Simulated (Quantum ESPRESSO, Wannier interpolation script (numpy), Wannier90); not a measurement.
# VAu4: cost and accuracy of the Hall conductivities, part 2 of 3

Cheaper and tighter settings are run for VAu4. Which results move, and what do they cost?

Quantum ESPRESSO and Wannier90; PBE, plane waves, spinors with spin–orbit coupling; Wannier interpolation.

So far. Step 6 (Berry-phase sums): On the meshes from coarse to fine the spin Hall component z:xy at 300 K reads 461, 459 and 456 (hbar/e) S/cm. The last step changes it by under 1 %, so at the Fermi energy the sum has settled for this model.

## Step 7: SCF on spinors, Quantum ESPRESSO

Level of this step: PBE plane-wave DFT on spinors with spin-orbit coupling, PseudoDojo norm-conserving fully relativistic potentials (Quantum ESPRESSO).

The chain is run anew with the cutoff, the self-consistent mesh, the Wannier mesh and the top of the frozen window raised together, so their effects aren't told apart.

Starting order: parallel moments, majority spin along (0.00, 0.00, 1.00).

File scf.in:

```
&control
  calculation = 'scf', prefix = 'w', outdir = './tmp', pseudo_dir = './pseudo'
/
&system
  ibrav = 0, nat = 5, ntyp = 2
  ecutwfc = 71
  occupations = 'smearing', smearing = 'fd', degauss = 0.003675
  nbnd = 133
  noncolin = .true., lspinorb = .true.
  starting_magnetization(1) = 0.173, angle1(1) = 0.0000, angle2(1) = 0.0000
/
&electrons
  conv_thr = 1e-09, mixing_beta = 0.4, mixing_mode = 'plain', electron_maxstep = 100
/
CELL_PARAMETERS angstrom
 -3.24552517 3.24552517 2.01502802
 3.24552517 -3.24552517 2.01502802
 3.24552517 3.24552517 -2.01502802
ATOMIC_SPECIES
 V 1.0 V.upf
 Au 1.0 Au.upf
ATOMIC_POSITIONS crystal
 V 0.00000000 0.00000000 0.00000000
 Au 0.60341642 0.20474355 0.80815997
 Au 0.39658358 0.79525645 0.19184003
 Au 0.20474355 0.39658358 0.60132713
 Au 0.79525645 0.60341642 0.39867287
K_POINTS automatic
 6 6 6 0 0 0
```

On the command line:

```sh
$ OMP_NUM_THREADS=1 mpirun -n 4 pw.x -nk 4 -in scf.in > scf.out
```

The program printed:

```text
[excerpt: banner, timings and solver notes left out]
[banner, memory and clock lines left out]
     bravais-lattice index     =            0
     lattice parameter (alat)  =       9.4726  a.u.
     unit-cell volume          =     572.9380 (a.u.)^3
     number of atoms/cell      =            5
     number of atomic types    =            2
     number of electrons       =        89.00
[...]
xc contribution           =    -225.62771244 Ry
     ewald contribution        =    -950.63632875 Ry
     total magnetization       =     0.00     0.00     1.97 Bohr mag/cell
     absolute magnetization    =     2.28 Bohr mag/cell
     convergence has been achieved in  21 iterations
     XML data file, charge density, pseudopotentials, collected wavefunctions
                                        0.00s GPU  (     771 calls)
                                        0.00s GPU  (     771 calls)
[key lines of the parts left out:]
!    total energy              =   -1329.24807459 Ry
the Fermi energy is    19.4937 ev
```

It took 8.9 min on 4 MPI ranks of Intel Xeon 6975P-C (Granite Rapids), shared host; 35 min of CPU time.

Numbers from this step:

| Property | Result |
| --- | --- |
| Fermi energy | 19.49 eV |
| magnetization | 0, 0, 1.97 μB |
| absolute magnetization | 2.28 μB |

The run ends ferromagnetic, in the typed pattern.

Against the run before, the free energy moves by -29 meV an atom.

## Step 8: Wannier90

Wannier90 is run for this member, with no localisation steps.

File w.win:

```
num_wann = 90
num_bands = 182
exclude_bands = 1-40
dis_win_max = 58.71
dis_froz_max = 22.49
dis_num_iter = 100
dis_conv_tol = 1e-7
dis_mix_ratio = 0.8
num_iter = 0
conv_tol = 1e-6
conv_window = 4
num_print_cycles = 50
guiding_centres = true
spinors = true
spn_formatted = true
write_u_matrices = true
begin projections
f=0.000000,0.000000,0.000000:s;p;d
f=0.603416,0.204744,0.808160:s;p;d
f=0.396584,0.795256,0.191840:s;p;d
f=0.204744,0.396584,0.601327:s;p;d
f=0.795256,0.603416,0.398673:s;p;d
end projections
begin unit_cell_cart
ang
 -3.24552517 3.24552517 2.01502802
 3.24552517 -3.24552517 2.01502802
 3.24552517 3.24552517 -2.01502802
end unit_cell_cart
begin atoms_frac
V 0.00000000 0.00000000 0.00000000
Au 0.60341642 0.20474355 0.80815997
Au 0.39658358 0.79525645 0.19184003
Au 0.20474355 0.39658358 0.60132713
Au 0.79525645 0.60341642 0.39867287
end atoms_frac
mp_grid = 4 4 4
begin kpoints
 0.0000000000 0.0000000000 0.0000000000
 0.0000000000 0.0000000000 0.2500000000
 0.0000000000 0.0000000000 0.5000000000
 ... (the rest of the uniform mesh)
end kpoints
```

On the command line:

```sh
$ OMP_NUM_THREADS=1 mpirun -n 4 wannier90.x w > wannier90.out
```

The program printed:

```text
[excerpt: banners, tables of k-points and intermediate centres left out]
                                    SYSTEM
                                    ------
                              Lattice Vectors (Ang)
                    a_1    -3.245525   3.245525   2.015028
                    a_2     3.245525  -3.245525   2.015028
                    a_3     3.245525   3.245525  -2.015028
                   Unit Cell Volume:      84.90066  (Ang^3)
                        Reciprocal-Space Vectors (Ang^-1)
                    b_1     0.000000   0.967977   1.559081
[...]
 All done: wannier90 exiting
```

Numbers from this step:

```yaml
gauge_invariant_spread: 68.42 Å²
diagonal_spread: 7.56e-4 Å²
off_diagonal_spread: 50.07 Å²
total_spread: 118.5 Å²
```

Interpolated by postw90 (geninterp) along a path through the zone, the model misses the run's bands near the Fermi energy by 5.8 meV r.m.s. (42 meV at most).

## Step 9: Interpolation on dense meshes

The same sums are made on Wannier90's model.

File berry.in:

```
seed = w
model = wannier90
reduce_mesh = true
fermi_energy = 19.49367
temperature = 300
threads = 4
electrons = 49
moments = 0.000 0.000 1.897  0.000 0.000 -0.008  0.000 0.000 -0.008  0.000 0.000 -0.008  0.000 0.000 -0.008
meshes = 12 12 12  28 28 28  40 40 40
outer_window = 9.69 58.71
frozen_window = 9.69 22.49
l_leaves_out = 2 5 8 11 14  # p shells of the metals
broadening = 0.05
plane = -0.5 -0.0 -0.5  1 0 0  0 0 1
plane_points = 61
node_window = 0.2
node_mesh = 10
```

On the command line:

```sh
$ python berry.py berry.in
```

The program printed:

```text
Wannier interpolation of Berry-phase quantities

 bands 182, functions 90, k-points 64 (4 4 4), neighbours 12
 states in the outer window: 170 to 180; frozen: 56 to 60
 subspace: Omega_I = 68.4152 A^2 [...]; least singular value of the projections 1.75e-01; [...]; share on the trial orbitals 0.9962
 total spread 118.4873 A^2
   n      centre (A)                     spread (A^2)
   1    0.0000    0.0000    0.0000     1.9537
   2    0.0000    0.0000    0.0000     2.0373
   3    0.0000    0.0000    0.0000     2.0504
   4    0.0000    0.0000    0.0000     2.1554
   5    0.0000    0.0000    0.0000     2.0480
   6    0.0000    0.0000    0.0000     2.1540
[...]
sums are averaged over 8 operations of the point group (0 with time reversal)
 Fermi level of the model for 49 electrons at 300 K: 19.5007 eV (+7 meV from the typed one)
 model ready after 22 s

 anomalous Hall conductivity at the Fermi level (S/cm)
   mesh            T = 0: yz          zx          xy    |  T: yz          zx          xy       seconds   points summed
   12   12   12          0.0         0.0     -1127.0  |         0.0         0.0     -1160.4       9.3      1728
   28   28   28          0.0         0.0     -1009.1  |         0.0         0.0     -1159.9      18.1      3328
   40   40   40          0.0         0.0     -1236.6  |         0.0         0.0     -1171.3      48.8      9216
 mesh 12 12 12: spin Hall z:xy x:yz y:zx     452.3     506.1     662.7; orbital    1258.9     877.7    1067.6; Nernst   0.000   0.000   1.859
 mesh 28 28 28: spin Hall z:xy x:yz y:zx     460.9     651.9     708.3; orbital    1238.4     866.6    1087.0; Nernst   0.000   0.000   1.750
 mesh 40 40 40: spin Hall z:xy x:yz y:zx     453.3     636.1     718.3; orbital    1243.9     869.3    1087.9; Nernst   0.000   0.000   1.044
 largest part removed by the averaging on the shifted mesh 12 12 12 (noise of model and mesh): ahc 37, shc 79, ohc 77

 at the Fermi level, T = 300 K: states below 49.000, density of states 4.020 /eV a cell
 anomalous Nernst conductivity yz zx xy (A/(m K)):     0.000     0.000     1.044
 plasma energies xx yy zz (eV):    2.917    2.917    3.169
 spin moment of the model (muB):    0.000    0.000    1.975
 orbital moment about the atoms (muB):   0.0000   0.0000   0.0752
 spin Hall conductivity ((hbar/e) S/cm); rows current, columns field
   x         0.0        0.0      326.9
             0.0        0.0      636.1
          -103.9     -718.3        0.0
   y         0.0        0.0     -636.1
             0.0        0.0      326.9
           718.3     -103.9        0.0
   z       -49.5      453.3        0.0
          -453.3      -49.5        0.0
             0.0        0.0      -49.3
 orbital (atom-centred) Hall conductivity ((hbar/e) S/cm); rows current, columns field
   x         0.0        0.0      -19.5
             0.0        0.0      869.3
           -70.1    -1087.9        0.0
   y         0.0        0.0     -869.3
             0.0        0.0      -19.5
          1087.9      -70.1        0.0
   z      -164.2     1243.9        0.0
         -1243.9     -164.2        0.0
             0.0        0.0     -132.3
[...]
curvature map on 61 x 61 points: largest |Omega| x y z (A^2)      326.0      846.5      146.6

 touching points of neighbouring bands within 0.2 eV: 40 found (22 s; the search isn't exhaustive)
    k (fractional)              lower band  E-EF (eV)  Chern number
   0.3934  -0.3934   0.4283       49      -0.044 line or unresolved
  -0.3685   0.4833   0.0329       49       0.178       -1
   0.1035  -0.1035  -0.4853       48       0.048 line or unresolved
  -0.0650   0.1947  -0.1766       47      -0.175 line or unresolved
   0.2226   0.2226   0.2774       50       0.171       +1
   0.4283  -0.4283  -0.3934       49      -0.044 line or unresolved
  -0.0752  -0.0752  -0.4248       49       0.179 line or unresolved
   0.4248   0.4248   0.0752       49       0.179 line or unresolved
  -0.3793   0.3793   0.4240       49      -0.047 line or unresolved
  -0.4026   0.4026  -0.0858       48      -0.031 line or unresolved
   0.0752   0.0752   0.4248       49       0.179 line or unresolved
  -0.2349   0.2349   0.2338       48      -0.095 line or unresolved
  -0.2774  -0.2774  -0.2226       50       0.171       +1
  -0.3235  -0.3235   0.3235       50       0.043       +1
   0.4408  -0.2350   0.3507       50       0.104       +1
  -0.3787   0.3787  -0.3509       49      -0.077 line or unresolved
   0.3950   0.3947  -0.3949       51       0.135 line or unresolved
  -0.4248  -0.4248  -0.0752       49       0.179 line or unresolved
  -0.0329   0.1478  -0.4833       49       0.178       -1
  -0.0832   0.0832   0.3974       48      -0.032 line or unresolved
  -0.3790  -0.2549  -0.1145       50       0.152       -1
   0.0329  -0.1478   0.4833       49       0.178       +1
  -0.4335   0.2378   0.3355       48      -0.144       +1
   0.2512  -0.2512  -0.2410       48      -0.119 line or unresolved
   0.3790   0.2549   0.1145       50       0.152       +1
   0.2516   0.1145   0.3790       50       0.152       -1
   0.3685  -0.4833  -0.0329       49       0.178       +1
  -0.4441  -0.3575   0.4546       51       0.113 line or unresolved
   0.4050   0.1279   0.1179       50       0.124 line or unresolved
  -0.1122   0.3996   0.0559       49      -0.152       +1
  -0.4546  -0.3470   0.3575       51       0.113 line or unresolved
  -0.1145  -0.2516  -0.2549       50       0.152       +1
   0.2659  -0.2659  -0.2556       48      -0.139 line or unresolved
  -0.3478  -0.3478  -0.1522       50       0.162 line or unresolved
  -0.3681   0.3681  -0.0651       48      -0.028 line or unresolved
  -0.1924  -0.4936  -0.1030       50       0.158       +1
   0.0650  -0.1947   0.1766       47      -0.175 line or unresolved
  -0.4766   0.4751   0.0871       48       0.155 line or unresolved
   0.1924   0.4936   0.1030       50       0.158       -1
  -0.2643   0.2643  -0.2703       48      -0.144 line or unresolved

 done after 150 s
```

Run time: 2.5 min. Hardware: 4 threads; peak memory 1.9 GiB.

The model follows the run's bands within 1.5 eV of the Fermi energy to 5.8 meV r.m.s. and 42 meV at worst, inside the 50 and 400 meV that were set as limits.

On the meshes from coarse to fine the Hall conductivity along the spin axis at 300 K reads -1160, -1160 and -1171 S/cm. The last step changes it by under 1 %, so at the Fermi energy the sum has settled for this model.

On the meshes from coarse to fine the spin Hall component z:xy at 300 K reads 452, 461 and 453 (hbar/e) S/cm. The last step changes it by about 2 %, so at the Fermi energy the sum has settled for this model.

## Step 10: The state with spin–orbit coupling, Quantum ESPRESSO

The chain is run anew with the cutoff, the self-consistent mesh, the Wannier mesh and the top of the frozen window raised together, so their effects aren't told apart.

Starting order: parallel moments, majority spin along (0.00, 0.00, 1.00).

Edit scf.in of step 7 so:

```diff
@@ -5,3 +5,3 @@
   ibrav = 0, nat = 5, ntyp = 2
-  ecutwfc = 71
+  ecutwfc = 84
   occupations = 'smearing', smearing = 'fd', degauss = 0.003675
@@ -28,2 +28,2 @@
 K_POINTS automatic
- 6 6 6 0 0 0
+ 8 8 8 0 0 0
```

On the command line:

```sh
$ OMP_NUM_THREADS=1 mpirun -n 4 pw.x -nk 4 -in scf.in > scf.out
```

The program printed:

```text
[excerpt: banner, timings and solver notes left out]
[banner, memory and clock lines left out]
     bravais-lattice index     =            0
     lattice parameter (alat)  =       9.4726  a.u.
     unit-cell volume          =     572.9380 (a.u.)^3
     number of atoms/cell      =            5
     number of atomic types    =            2
     number of electrons       =        89.00
[...]
xc contribution           =    -225.63301626 Ry
     ewald contribution        =    -950.63632874 Ry
     total magnetization       =    -0.00    -0.00     1.99 Bohr mag/cell
     absolute magnetization    =     2.31 Bohr mag/cell
     convergence has been achieved in  20 iterations
     XML data file, charge density, pseudopotentials, collected wavefunctions
                                        0.00s GPU  (    1542 calls)
                                        0.00s GPU  (    1542 calls)
[key lines of the parts left out:]
!    total energy              =   -1329.25031496 Ry
the Fermi energy is    19.4946 ev
```

Wall time 23 min (4 MPI ranks); 1.5 h of CPU time.

This step gave:

* Fermi energy: 19.49 eV
* magnetization: 0, 0, 1.99 μB
* absolute magnetization: 2.31 μB

The run ends ferromagnetic, in the typed pattern.

Against the run before, the free energy moves by -6.1 meV an atom.

## Step 11: Wannier90

Wannier90 is run for this member, with no localisation steps.

Edit w.win of step 8 so:

```diff
@@ -3,4 +3,4 @@
 exclude_bands = 1-40
-dis_win_max = 58.71
-dis_froz_max = 22.49
+dis_win_max = 58.9
+dis_froz_max = 23.49
 dis_num_iter = 100
@@ -36,7 +36,7 @@
 end atoms_frac
-mp_grid = 4 4 4
+mp_grid = 5 5 5
 begin kpoints
  0.0000000000 0.0000000000 0.0000000000
- 0.0000000000 0.0000000000 0.2500000000
- 0.0000000000 0.0000000000 0.5000000000
+ 0.0000000000 0.0000000000 0.2000000000
+ 0.0000000000 0.0000000000 0.4000000000
  ... (the rest of the uniform mesh)
```

On the command line:

```sh
$ OMP_NUM_THREADS=1 mpirun -n 4 wannier90.x w > wannier90.out
```

The program printed:

```text
[excerpt: banners, tables of k-points and intermediate centres left out]
                                    SYSTEM
                                    ------
                              Lattice Vectors (Ang)
                    a_1    -3.245525   3.245525   2.015028
                    a_2     3.245525  -3.245525   2.015028
                    a_3     3.245525   3.245525  -2.015028
                   Unit Cell Volume:      84.90066  (Ang^3)
                        Reciprocal-Space Vectors (Ang^-1)
                    b_1     0.000000   0.967977   1.559081
[...]
 All done: wannier90 exiting
```

This step gave:

- gauge-invariant spread: 70.18 Å²
- diagonal spread: 7.91e-4 Å²
- off-diagonal spread: 51.73 Å²
- total spread: 121.9 Å²

Interpolated by postw90 (geninterp) along a path through the zone, the model misses the run's bands near the Fermi energy by 3.9 meV r.m.s. (22 meV at most).

(Continued in part 3 of 3.)

[Logs and program files are shortened in this print: banners, set-up blocks, solver, clock and traceback lines can be left out without a mark of their own.]

[Logs are printed without paths, hosts, clocks, repeated set-up lines and the standing remarks that a program may print on its own settings, such as how far it seeks lower states.]

[Hosts, paths, dates, database ids (printed as entryN), source tags and the programs' standing remarks are cut or masked in the printed files.]

[Where a cell is said to come from a database of computed structures, the database is the Materials Project.]

[Lattice constants of own cells that a recipe calls measured were typed without a cited source.]

[This study's Quantum ESPRESSO runs used version 7.5.]
